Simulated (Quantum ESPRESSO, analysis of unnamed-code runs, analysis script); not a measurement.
## How much does a low cutoff cost V_O in Al2O3 (R-3c)? (Quantum ESPRESSO)

Aim: the levels and formation energies of V_O in Al2O3 (R-3c), first at a low plane-wave cutoff, which gives cheap structures, then at a higher one. The model is a cell of 80 host atoms with 1 O taken out.

Program: Quantum ESPRESSO 7.5. Level of theory: two cutoffs on one cell. Results are calculated unless marked as measured.

## (1) Starting point

The cell holds 79 atoms: 32 Al and 47 O. Its edges and angles: a = 10.328 Å, b = 10.328 Å, c = 10.328 Å, α = 55.4°, β = 55.4°, γ = 55.4°. It derives from Al2O3 (space group R-3c). Nearest the centre at fractional (0.625, 0.278, 0.472): Al2 at 1.87 Å, Al41 at 1.87 Å, Al52 at 1.98 Å, Al53 at 1.98 Å, O79 at 2.54 Å, O16 at 2.54 Å, O57 at 2.64 Å, O18 at 2.64 Å.

As a file:

```
CELL_PARAMETERS angstrom
4.79671 2.76938 8.71669
-4.79671 2.76938 8.71669
0.00000 -5.53877 8.71669
ATOMIC_POSITIONS crystal
Al 0.32393 0.32393 0.32393
Al 0.42607 0.42607 0.42607
Al 0.07393 0.07393 0.07393
Al 0.17607 0.17607 0.17607
O 0.22220 0.02780 0.37500
O 0.47220 0.12500 0.27780
O 0.02780 0.37500 0.22220
O 0.37500 0.22220 0.02780
O 0.12500 0.27780 0.47220
O 0.27780 0.47220 0.12500
Al 0.32393 0.32393 0.82393
Al 0.42607 0.42607 0.92607
Al 0.07393 0.07393 0.57393
Al 0.17607 0.17607 0.67607
O 0.22220 0.02780 0.87500
O 0.47220 0.12500 0.77780
O 0.02780 0.37500 0.72220
O 0.37500 0.22220 0.52780
O 0.12500 0.27780 0.97220
O 0.27780 0.47220 0.62500
Al 0.32393 0.82393 0.32393
Al 0.42607 0.92607 0.42607
Al 0.07393 0.57393 0.07393
Al 0.17607 0.67607 0.17607
O 0.22220 0.52780 0.37500
O 0.47220 0.62500 0.27780
O 0.02780 0.87500 0.22220
O 0.37500 0.72220 0.02780
O 0.12500 0.77780 0.47220
O 0.27780 0.97220 0.12500
Al 0.32393 0.82393 0.82393
Al 0.42607 0.92607 0.92607
Al 0.07393 0.57393 0.57393
Al 0.17607 0.67607 0.67607
O 0.22220 0.52780 0.87500
O 0.47220 0.62500 0.77780
O 0.02780 0.87500 0.72220
O 0.37500 0.72220 0.52780
O 0.12500 0.77780 0.97220
O 0.27780 0.97220 0.62500
Al 0.82393 0.32393 0.32393
Al 0.92607 0.42607 0.42607
Al 0.57393 0.07393 0.07393
Al 0.67607 0.17607 0.17607
O 0.72220 0.02780 0.37500
O 0.97220 0.12500 0.27780
O 0.52780 0.37500 0.22220
O 0.87500 0.22220 0.02780
O 0.77780 0.47220 0.12500
Al 0.82393 0.32393 0.82393
Al 0.92607 0.42607 0.92607
Al 0.57393 0.07393 0.57393
Al 0.67607 0.17607 0.67607
O 0.72220 0.02780 0.87500
O 0.97220 0.12500 0.77780
O 0.52780 0.37500 0.72220
O 0.87500 0.22220 0.52780
O 0.62500 0.27780 0.97220
O 0.77780 0.47220 0.62500
Al 0.82393 0.82393 0.32393
Al 0.92607 0.92607 0.42607
Al 0.57393 0.57393 0.07393
Al 0.67607 0.67607 0.17607
O 0.72220 0.52780 0.37500
O 0.97220 0.62500 0.27780
O 0.52780 0.87500 0.22220
O 0.87500 0.72220 0.02780
O 0.62500 0.77780 0.47220
O 0.77780 0.97220 0.12500
Al 0.82393 0.82393 0.82393
Al 0.92607 0.92607 0.92607
Al 0.57393 0.57393 0.57393
Al 0.67607 0.67607 0.67607
O 0.72220 0.52780 0.87500
O 0.97220 0.62500 0.77780
O 0.52780 0.87500 0.72220
O 0.87500 0.72220 0.52780
O 0.62500 0.77780 0.97220
O 0.77780 0.97220 0.62500
```

Screening for the image-charge correction: ε∞ = (3.30, 3.30, 3.26) along x, y and z, ε0 = (9.71, 9.71, 11.85) along x, y and z, from a response run on this crystal (DFPT, PBEsol, ph.x of Quantum ESPRESSO) at that run's own cell.

The relaxed host is scaled by +0.4 % along all axes; the dielectric constants are those of the unstrained host.

The cell's shortest repeat is 9.6 Å.

## (2) The charge states at 27 Ry

Each charge needs its own total energy at its own relaxed structure. The first state starts from small random displacements of the atoms near the defect, and the others from the structure of a charge already relaxed. A uniform background keeps charged cells neutral.

Method: Quantum ESPRESSO plane-wave DFT, PBEsol, GBRV 1.5 PBEsol potentials. One state in full; the table below says how the others differ.

The input, pw.in:

```
&CONTROL
  calculation = 'relax'
  prefix = 'pwscf'
  outdir = './tmp'
  pseudo_dir = './pseudo'
  tprnfor = .true.
  disk_io = 'low'
  nstep = 70
  forc_conv_thr = 0.0019
  etot_conv_thr = 0.0001
/
&SYSTEM
  ibrav = 0
  nat = 79
  ntyp = 2
  ecutwfc = 27
  ecutrho = 216
  nbnd = 192
  occupations = 'fixed'
  tot_charge = 2
  nosym = .true.
/
&ELECTRONS
  conv_thr = 8d-08
  electron_maxstep = 100
  mixing_beta = 0.5
/
&IONS
  ion_dynamics = 'bfgs'
/
ATOMIC_SPECIES
Al    26.9815 al_pbesol_v1.uspp.F.UPF
O     15.9990 o_pbesol_v1.2.uspp.F.UPF
CELL_PARAMETERS angstrom
   4.7967112842    2.7693826042    8.7166866242
  -4.7967112842    2.7693826042    8.7166866242
   0.0000000000   -5.5387652084    8.7166866242
ATOMIC_POSITIONS crystal
Al     0.3239268127    0.3239268127    0.3239268127
Al     0.4298119782    0.4200064967    0.4269495459
[... 13 atom lines left out ...]
O      0.4731239982    0.1205905488    0.7763615980
[... 1 atom line left out ...]
O      0.3778286957    0.2250638662    0.5274776095
[... 22 atom lines left out ...]
Al     0.8265462022    0.3183013486    0.3277828283
[... 3 atom lines left out ...]
O      0.7218506314    0.0293626143    0.3696223024
[... 1 atom line left out ...]
O      0.5288227928    0.3800929604    0.2170992308
[... 4 atom lines left out ...]
Al     0.5770962261    0.0712166814    0.5696801118
Al     0.6801877523    0.1734201727    0.6716961618
[... 2 atom lines left out ...]
O      0.5244382492    0.3718630178    0.7278792346
O      0.8735800331    0.2175061928    0.5292989253
[... 6 atom lines left out ...]
O      0.7226269411    0.5258229178    0.3804725718
[... 14 atom lines left out ...]
O      0.7733728870    0.9712106022    0.6253673179
K_POINTS crystal
1
0.25 0.25 0.25 1.0
```

The input, pp_potential.in:

```
&INPUTPP
  prefix = 'pwscf'
  outdir = './tmp'
  filplot = 'potential.dat'
  plot_num = 11
/
&PLOT
  nfile = 1
  filepp(1) = 'potential.dat'
  iflag = 3
  output_format = 6
  fileout = 'potential.cube'
/
```

The run is started by

```console
> OMP_NUM_THREADS=1 mpirun -n 4 pw.x -in pw.in > pw.out
> OMP_NUM_THREADS=1 mpirun -n 4 pp.x -in pp_potential.in > pp_potential.out
```

The program printed:

```text
[shortened: banners, details of potentials and solvers, and blank lines are left out]
     one sub-group per band group will be used
     scalapack distributed-memory algorithm (size of sub-group:  2*  2 procs)
     bravais-lattice index     =            0
     lattice parameter (alat)  =      19.5163  a.u.
     unit-cell volume          =    4688.4126 (a.u.)^3
     number of atoms/cell      =           79
     number of atomic types    =            2
     number of electrons       =       376.00
     number of Kohn-Sham states=          192
     kinetic-energy cutoff     =      27.0000  Ry
     charge density cutoff     =     216.0000  Ry
     scf convergence threshold =      8.0E-08
     mixing beta               =       0.5000
     number of iterations used =            8  plain     mixing
     energy convergence thresh.=      1.0E-04
     force convergence thresh. =      1.9E-03
     Exchange-correlation= SLA  PW   PSX  PSC
                           (   1   4  10   8   0   0   0)
[...]
total energy              =   -1738.86079341 Ry
     estimated scf accuracy    <          3.5E-09 Ry
     iteration #  6     ecut=    27.00 Ry     beta= 0.50
[...]
k = 0.0000 0.0000 0.2962 ( 11040 PWs)   bands (ev):
   -11.7731 -11.2814 -10.9369 -10.8656 -10.7871 -10.7679 -10.7183 -10.7068
[...]
highest occupied, lowest unoccupied level (ev):     7.1788   10.8927
!    total energy              =   -1738.86079341 Ry
     estimated scf accuracy    <          2.8E-10 Ry
[...]
convergence has been achieved in   6 iterations
     Forces acting on atoms (cartesian axes, Ry/au):
     atom    1 type  1   force =    -0.00000173    0.00007461   -0.00015529
[...]
Total force =     0.005242     Total SCF correction =     0.000032
[...]
bfgs converged in  13 scf cycles and  12 bfgs steps
[...]
End of BFGS Geometry Optimization
     Final energy             =   -1738.8607934079 Ry
[...]
ATOMIC_POSITIONS (crystal)
Al               0.3217290678        0.3211191042        0.3209670210
[...]
JOB DONE.
```

Elapsed: 6.7 min, on 4 MPI ranks of Arm Neoverse V2, shared host; peak memory 1.5 GiB; 27 min of CPU time.

The runs, on 4 MPI ranks of Arm Neoverse V2, shared host:

| charge | moment held (μB) | k-points | occupations | outcome | force calls | largest force component (eV/Å) | time |
| --- | --- | --- | --- | --- | --- | --- | --- |
| +2 | no spin | one point at (¼, ¼, ¼) | fixed | converged | 13 | 0.028 | 6.7 min |
| 0 | no spin | one point at (¼, ¼, ¼) | fixed | converged | 13 | 0.027 | 6.6 min |
| +1 | 1 | one point at (¼, ¼, ¼) | fixed | converged | 11 | 0.029 | 13 min |

## (3) The charge states at 40 Ry

Each charge needs its own total energy at its own relaxed structure. These runs start from structures relaxed at a lower cutoff in the same cell. A uniform background keeps charged cells neutral.

Method: Quantum ESPRESSO plane-wave DFT, PBEsol, GBRV 1.5 PBEsol potentials. One state in full; the table below says how the others differ.

The input, pw.in:

```
&CONTROL
  calculation = 'relax'
  prefix = 'pwscf'
  outdir = './tmp'
  pseudo_dir = './pseudo'
  tprnfor = .true.
  disk_io = 'low'
  nstep = 70
  forc_conv_thr = 0.00097
  etot_conv_thr = 0.0001
/
&SYSTEM
  ibrav = 0
  nat = 79
  ntyp = 2
  ecutwfc = 40
  ecutrho = 324
  nbnd = 192
  occupations = 'fixed'
  tot_charge = 2
  nosym = .true.
/
&ELECTRONS
  conv_thr = 8d-08
  electron_maxstep = 100
  mixing_beta = 0.5
/
&IONS
  ion_dynamics = 'bfgs'
/
ATOMIC_SPECIES
Al    26.9815 al_pbesol_v1.uspp.F.UPF
O     15.9990 o_pbesol_v1.2.uspp.F.UPF
CELL_PARAMETERS angstrom
   4.7967112842    2.7693826042    8.7166866242
  -4.7967112842    2.7693826042    8.7166866242
   0.0000000000   -5.5387652084    8.7166866242
ATOMIC_POSITIONS crystal
Al     0.3217290678    0.3211191042    0.3209670210
Al     0.3955022757    0.4470060383    0.4179301402
[... 13 atom lines left out ...]
O      0.4792925891    0.1297568026    0.7644340629
[... 1 atom line left out ...]
O      0.3796361374    0.2254571885    0.5264004841
[... 22 atom lines left out ...]
Al     0.8549938809    0.3317054151    0.3026780582
[... 3 atom lines left out ...]
O      0.7175724279    0.0369138653    0.3783905724
[... 1 atom line left out ...]
O      0.5273859853    0.3757903343    0.2287392628
[... 4 atom lines left out ...]
Al     0.5673079988    0.0553922719    0.5847381928
Al     0.6830960321    0.1649189011    0.6942665791
[... 2 atom lines left out ...]
O      0.5328947198    0.3713012471    0.7126467528
O      0.8707865104    0.2232913308    0.5241725480
[... 6 atom lines left out ...]
O      0.7232069823    0.5210445055    0.3737580344
[... 14 atom lines left out ...]
O      0.7711666020    0.9852557457    0.6198721203
K_POINTS crystal
1
0.25 0.25 0.25 1.0
```

pp_potential.in is that of step 2.

The program printed:

```text
[shortened: banners, details of potentials and solvers, and blank lines are left out]
[banner, memory and clock lines left out]
     one sub-group per band group will be used
     bravais-lattice index     =            0
     lattice parameter (alat)  =      19.5163  a.u.
     unit-cell volume          =    4688.4126 (a.u.)^3
     number of atoms/cell      =           79
     number of atomic types    =            2
     number of electrons       =       376.00
     number of Kohn-Sham states=          192
     kinetic-energy cutoff     =      40.0000  Ry
     charge density cutoff     =     324.0000  Ry
     scf convergence threshold =      8.0E-08
     mixing beta               =       0.5000
     number of iterations used =            8  plain     mixing
     energy convergence thresh.=      1.0E-04
     force convergence thresh. =      9.7E-04
     Exchange-correlation= SLA  PW   PSX  PSC
                           (   1   4  10   8   0   0   0)
     nstep                     =           70
[...]
energy             new  =   -1740.1597026305 Ry
     new trust radius        =       0.0021605402 bohr
[...]
ATOMIC_POSITIONS (crystal)
Al               0.3217271286        0.3211279478        0.3209648529
[...]
Self-consistent Calculation
[...]
k = 0.0000 0.0000 0.2962 ( 20043 PWs)   bands (ev):
   -11.7261 -11.2319 -10.8849 -10.8130 -10.7347 -10.7155 -10.6652 -10.6541
[...]
highest occupied, lowest unoccupied level (ev):     7.1686   10.8878
!    total energy              =   -1740.15980092 Ry
[...]
convergence has been achieved in   6 iterations
     Forces acting on atoms (cartesian axes, Ry/au):
     atom    1 type  1   force =     0.00009713    0.00003095    0.00008160
[...]
Total force =     0.003029     Total SCF correction =     0.000023
[...]
bfgs converged in   3 scf cycles and   2 bfgs steps
[...]
End of BFGS Geometry Optimization
     Final energy             =   -1740.1598009172 Ry
[...]
ATOMIC_POSITIONS (crystal)
Al               0.3217375235        0.3211285283        0.3209675667
```

It took 2.4 min on 4 MPI ranks; peak memory 1.6 GiB; 9.4 min of CPU time.

The runs, on 4 MPI ranks of Arm Neoverse V2, shared host:

| charge | moment held (μB) | k-points | occupations | outcome | force calls | largest force component (eV/Å) | time |
| --- | --- | --- | --- | --- | --- | --- | --- |
| +2 | no spin | one point at (¼, ¼, ¼) | fixed | converged | 3 | 0.018 | 2.4 min |
| 0 | no spin | one point at (¼, ¼, ¼) | fixed | converged | 3 | 0.015 | 2.3 min |
| +1 | 1 | one point at (¼, ¼, ¼) | fixed | converged | 3 | 0.012 | 4.9 min |

## (4) Corrections

A charged cell interacts with its periodic copies and the background. The energy of a point charge, screened by the host's static dielectric constant, removes the leading part. The potential at far atoms (Gaussian weight of 0.7 Å), less the host's and less the model's, gives a shift, which enters times the charge. Each cutoff has its own host run, band edges and elemental references.

The cutoff of 27 Ry, by state, in eV:

| charge | moment (μB) | energy over the host, electrons at the valence top | point-charge term | shift at far sites | its spread | correction |
| --- | --- | --- | --- | --- | --- | --- |
| +2 | 0 | 437.222 | 0.905 | -0.207 | 0.085 | 0.491 |
| 0 | 0 | 442.905 | 0.000 | -0.110 | 0.015 | 0.000 |
| +1 | 1 | 440.050 | 0.226 | -0.160 | 0.036 | 0.066 |

The cutoff of 40 Ry, by state, in eV:

| charge | moment (μB) | energy over the host, electrons at the valence top | point-charge term | shift at far sites | its spread | correction |
| --- | --- | --- | --- | --- | --- | --- |
| +2 | 0 | 437.600 | 0.905 | -0.207 | 0.085 | 0.492 |
| 0 | 0 | 443.285 | 0.000 | -0.108 | 0.015 | 0.000 |
| +1 | 1 | 440.427 | 0.226 | -0.159 | 0.037 | 0.068 |

## (5) Side by side

Gap and levels in eV, each from its own valence top; in brackets without the correction:

| cutoff | gap | (+2/+1) | (+1/0) |
| --- | --- | --- | --- |
| 27 Ry | 5.808 | 2.403 (2.828) | 2.789 (2.855) |
| 40 Ry | 5.860 | 2.403 (2.827) | 2.789 (2.857) |

Formation energies in eV, Fermi level at the valence top, the exchanged atoms taken from or given to their elements:

| charge | 27 Ry | 40 Ry | difference |
| --- | --- | --- | --- |
| +2 | 1.657 | 1.642 | -0.015 |
| +1 | 4.059 | 4.045 | -0.014 |
| 0 | 6.848 | 6.835 | -0.013 |

## (6) Summary of results

```json
{
 "difference in the gap": "0.052 eV",
 "largest difference in a level": "0.000 eV",
 "largest difference in a formation energy": "0.015 eV"
}
```

In words: The corrected levels differ by at most 0.000 eV, the gaps by 0.052 eV and the formation energies by 0.015 eV. The cutoff of 27 Ry gives (+2/+1) at 2.40 and (+1/0) at 2.79 eV above the valence top, in a gap of 5.81 eV (charges 0 to +2 were run). The cutoff of 40 Ry gives (+2/+1) at 2.40 and (+1/0) at 2.79 eV above the valence top, in a gap of 5.86 eV (charges 0 to +2 were run). From the first structures the second relaxations gained at most 0.001 eV. The remarks that follow take the numbers of the cutoff of 40 Ry. The cell is strained by 0.35 % along each axis, and the dielectric constants are those of the unstrained crystal. The potential shift scatters over the far sites; times the charge that is up to 0.17 eV, a measure of how far the corrections hold. Under Al-rich conditions the lowest formation energy of the charges run is negative for Fermi levels from 0.00 to 1.76 eV. The elemental reference is the O2 molecule, taken at 0 K, with no correction of the binding and no zero-point energy. Core time for the states listed: 1.7 h with the cutoff of 27 Ry, the first from displaced ideal sites and the others chained to it, 38 min with the cutoff of 40 Ry from relaxed ones, on shared hosts. Two cutoffs alone don't show that the higher one is converged. Keep in mind: one k-point off the zone centre stands for the whole zone; PBEsol makes the gap too small and tends to spread out bound carriers.

[Logs are printed without paths, hosts, clocks, repeated set-up lines and the standing remarks that a program may print on its own settings, such as how far it seeks lower states.]

[Hosts, paths, dates, database ids (printed as entryN), source tags and the programs' standing remarks are cut or masked in the printed files.]

[Where a table of states has a column of steps, it counts the stored structures, which are thinned; the runs took as many ionic steps or more.]

[For some hosts the program warned that the k-mesh of the response run may be too coarse for force constants and the static dielectric constant; such warnings are not shown here.]
